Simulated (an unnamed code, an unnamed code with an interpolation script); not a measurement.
# Settings in Wannier-interpolated G0W0: P2Ru (Pnnm), part 2 of 2

Wanted: errors and cost of interpolated bands of P2Ru (Pnnm) under coarser or faulty settings.

unnamed code; maximally localised Wannier functions, LDA, plane waves, PAW; PAW set soft_1. Known limits of the many-body steps: not at the basis limit; no spin polarisation; d states lean on the start; no spin-orbit coupling; coarse k mesh.

So far. Step 3 (Wannier model on 4×4×6): Near the gap the model misses directly solved bands by 13.7 meV r.m.s. and by 110 meV at most in the window tested. This tests the starting bands, not the corrections carried with them. Step 5 (G0W0: 4×4×6 mesh, 361 empty bands, screening to 150 eV …): The G0W0 gap on the mesh is 0.884 eV.

## 6. G0W0: 2×2×3 mesh, 361 empty bands, screening to 150 eV, PAW set soft_1 files

Level of this step: G0W0 on LDA, plane waves, PAW; PAW set soft_1 (unnamed code).

The input, input.yaml:

```yaml
crystal:
  lattice:
    - [5.1169, 0.0, 0.0]
    - [0.0, 5.8915, 0.0]
    - [0.0, 0.0, 2.8709]
  atoms:
    - { symbol: P, position: [0.1617, 0.3727, 0.0] }
    - { symbol: P, position: [0.8383, 0.6273, 0.0] }
    - { symbol: P, position: [0.6617, 0.1273, 0.5] }
    - { symbol: P, position: [0.3383, 0.8727, 0.5] }
    - { symbol: Ru, position: [0.0, 0.0, 0.0] }
    - { symbol: Ru, position: [0.5, 0.5, 0.5] }
kpoints:
  mp_grid: { grid: [2, 2, 3] }
hamiltonian:
  xc: lda
  pseudopotentials: { kind: paw, paw: { folder: soft_1 }, xc_functional: pbe }
scf:
  occupations: { method: fixed }
gw:
  n_empty_bands: 361
  ecut_chi: 150.0
  qp_bands: [v14, c6]
  screening: { model: contour_deformation }
```

Started as:

```
$ dft run input.yaml --threads 8 --pin off --max-ram 18432MiB --backend cpu --events-out ev --progress --plain --runs-dir out
```

Numbers of over 12 decimals in the logs are rounded to 6 here.

Log:

```text
[...]
Crystal: 6 atoms, lattice volume = 86.547 Å³
Basis set: ecut = 420 eV, 1671 PW (Γ)
Bands: 32, of which v1, the nominal top of the filled ones, is band 26 counted from 1 (25 counted from 0)
Symmetry: 8 space group operations
[...]
k-points: 8 of 12
[...]
0    20     11.2405   -22.9520     2.3140   -20.8576  0.7150    11.4584    11.4602  root
[...]
7    29     16.4407   -13.8157    -4.6686   -18.9251  0.7488    16.8830    16.8815  root
     7    30     16.4407   -13.8157    -4.6686   -18.9251  0.7488    16.8830    16.8815  root
     7    31     17.8860   -14.1269    -4.7681   -19.3036  0.7823    18.3147    18.2945  root
     7    32     17.8860   -14.1269    -4.7681   -19.3036  0.7823    18.3147    18.2945  root
[key lines of the parts left out:]
SCF converged after 8 iterations
Free energy (F): -14424.766467 eV
Fermi energy:    13.326822 eV
```

Elapsed: 36 s, on 8 threads of AMD EPYC 7B13 (Zen 3), shared host; peak memory 2 GiB; 4.1 min of CPU time.

The G0W0 gap on the mesh is 1.158 eV.

## 7. G0W0: 4×4×6 mesh, 167 empty bands, screening to 90 eV, PAW set soft_1 files

Edit input.yaml of step 6 so:

```diff
@@ -13,3 +13,3 @@
 kpoints:
-  mp_grid: { grid: [2, 2, 3] }
+  mp_grid: { grid: [4, 4, 6] }
 hamiltonian:
@@ -20,4 +20,4 @@
 gw:
-  n_empty_bands: 361
-  ecut_chi: 150.0
+  n_empty_bands: 167
+  ecut_chi: 90
   qp_bands: [v14, c6]
```

Log:

```text
[...]
Crystal: 6 atoms, lattice volume = 86.547 Å³
Basis set: ecut = 420 eV, 1671 PW (Γ)
Bands: 32, of which v1, the nominal top of the filled ones, is band 26 counted from 1 (25 counted from 0)
Symmetry: 8 space group operations
[...]
k-points: 36 of 96
[...]
0    20     11.2560   -23.0014     2.5791   -20.8308  0.7235    11.6617    11.6645  root
[...]
35    29     16.2848   -12.5308    -4.2956   -17.4527  0.7652    16.9165    16.9110  root
    35    30     16.2848   -12.5308    -4.2956   -17.4527  0.7652    16.9165    16.9110  root
    35    31     18.3747   -13.2309    -5.0279   -18.9452  0.7501    19.0663    19.0612  root
    35    32     18.3747   -13.2309    -5.0279   -18.9452  0.7501    19.0663    19.0612  root
[key lines of the parts left out:]
SCF converged after 8 iterations
Free energy (F): -14424.761857 eV
Fermi energy:    13.589276 eV
```

It took 4.1 min on 8 threads; peak memory 1.1 GiB; 26 min of CPU time.

The G0W0 gap on the mesh is 0.869 eV.

## 8. G0W0: 4×4×6 mesh, 361 empty bands, screening to 150 eV, plasmon pole, PAW set soft_1 files

Edit input.yaml of step 7 so:

```diff
@@ -20,5 +20,5 @@
 gw:
-  n_empty_bands: 167
-  ecut_chi: 90
+  n_empty_bands: 361
+  ecut_chi: 150.0
   qp_bands: [v14, c6]
-  screening: { model: contour_deformation }
+  screening: { model: godby_needs }
```

Log:

```text
[...]
Crystal: 6 atoms, lattice volume = 86.547 Å³
Basis set: ecut = 420 eV, 1671 PW (Γ)
Bands: 32, of which v1, the nominal top of the filled ones, is band 26 counted from 1 (25 counted from 0)
Symmetry: 8 space group operations
[...]
k-points: 36 of 96
[...]
0    20     11.2560   -23.0014     2.3934   -20.8308  0.7698    11.4782    11.4788  root
[...]
35    29     16.2848   -12.5308    -4.4601   -17.4527  0.7915    16.7475    16.7465  root
    35    30     16.2848   -12.5308    -4.4601   -17.4527  0.7915    16.7475    16.7465  root
    35    31     18.3747   -13.2309    -5.1860   -18.9452  0.7805    18.9050    18.9031  root
    35    32     18.3747   -13.2309    -5.1860   -18.9452  0.7805    18.9050    18.9031  root
[key lines of the parts left out:]
SCF converged after 8 iterations
Free energy (F): -14424.761857 eV
Fermi energy:    13.589276 eV
```

It took 19 min on 8 threads; peak memory 2.8 GiB.

The G0W0 gap on the mesh is 0.844 eV.

## 9. Interpolated results

Times are wall times on 8 threads of AMD EPYC 7B13 (Zen 3), shared host, good to a factor of about two.

```csv
GW mesh,empty bands,cutoff (eV),frequency,gap on mesh (eV),gap over zone (eV),direct gap (eV),valence width (eV),GW time
4×4×6,361,150,contour deformation,0.884,0.845,1.227,6.884,16 min
2×2×3,361,150,contour deformation,1.158,0.866,1.218,6.971,36 s
4×4×6,167,90,contour deformation,0.869,0.829,1.215,6.956,4.1 min
4×4×6,361,150,plasmon pole,0.844,0.811,1.233,7.129,19 min
```

## 10. Results

| Quantity | Value |
| --- | --- |
| 4×4×6 mesh, 361 empty bands, screening to 150 eV, PAW set soft_1 files | 0.84 eV |
| 2×2×3 mesh, 361 empty bands, screening to 150 eV, PAW set soft_1 files | 0.87 eV |
| 4×4×6 mesh, 167 empty bands, screening to 90 eV, PAW set soft_1 files | 0.83 eV |
| 4×4×6 mesh, 361 empty bands, screening to 150 eV, plasmon pole, PAW set soft_1 files | 0.81 eV |

What this shows: The largest change, −0.03 eV in the gap over the zone, comes with 4×4×6 mesh, 361 empty bands, screening to 150 eV, plasmon pole, PAW set soft_1 files. The first run is a reference, not a converged one, and where a row moves several settings no single cause can be named. Rows on another GW mesh add that mesh's corrections to the bands of the one model. Coarser Wannier mesh (4×4×6): the miss near the gap goes from under 1 (the model on 8×8×12) to 14 meV and the total spread from 52.7 to 47.5 Å². With 2×2×3 mesh, 361 empty bands, screening to 150 eV, PAW set soft_1 files the gap over the zone moves by +0.02 eV and that on the mesh by +0.27 eV. With 4×4×6 mesh, 167 empty bands, screening to 90 eV, PAW set soft_1 files the gap over the zone moves by −0.02 eV and that on the mesh by −0.01 eV. With 4×4×6 mesh, 361 empty bands, screening to 150 eV, plasmon pole, PAW set soft_1 files the gap over the zone moves by −0.03 eV and that on the mesh by −0.04 eV. Gaps over the zone and on the mesh differ where an edge lies off the mesh, or where a GW run starts from another density: the starting gap over the zone is 0.442 eV, on the GW meshes it is 0.542 eV and 0.923 eV. The 4×4×6 mesh is coarse for this cell (its supercell is 17 Å along the shortest edge). The RPA ε∞ on it, from the LDA start, is 17.23, 21.32 and 22.18; such meshes misread the long-range screening, most where the gap is narrow. The runs have no spin polarisation. For a closed low-spin shell that is the natural state; where a d or f shell is open it is a constraint, and the gap is then not the crystal's own. With d states at the gap, one-shot GW leans hard on its start. The many-body steps are scalar-relativistic: spin-orbit coupling is not in them.

[Paths, hosts, dates, memory and timing lines, banners, echoed tables and standing remarks are left out of the program output.]

[Logs are printed without paths, hosts, clocks, repeated set-up lines and the standing remarks that a program may print on its own settings, such as how far it seeks lower states.]

[Runs of the session that timed out or met a known fault of the program may be left out.]

[Hosts, paths, dates, database ids (printed as entryN), source tags and the programs' standing remarks are cut or masked in the printed files.]
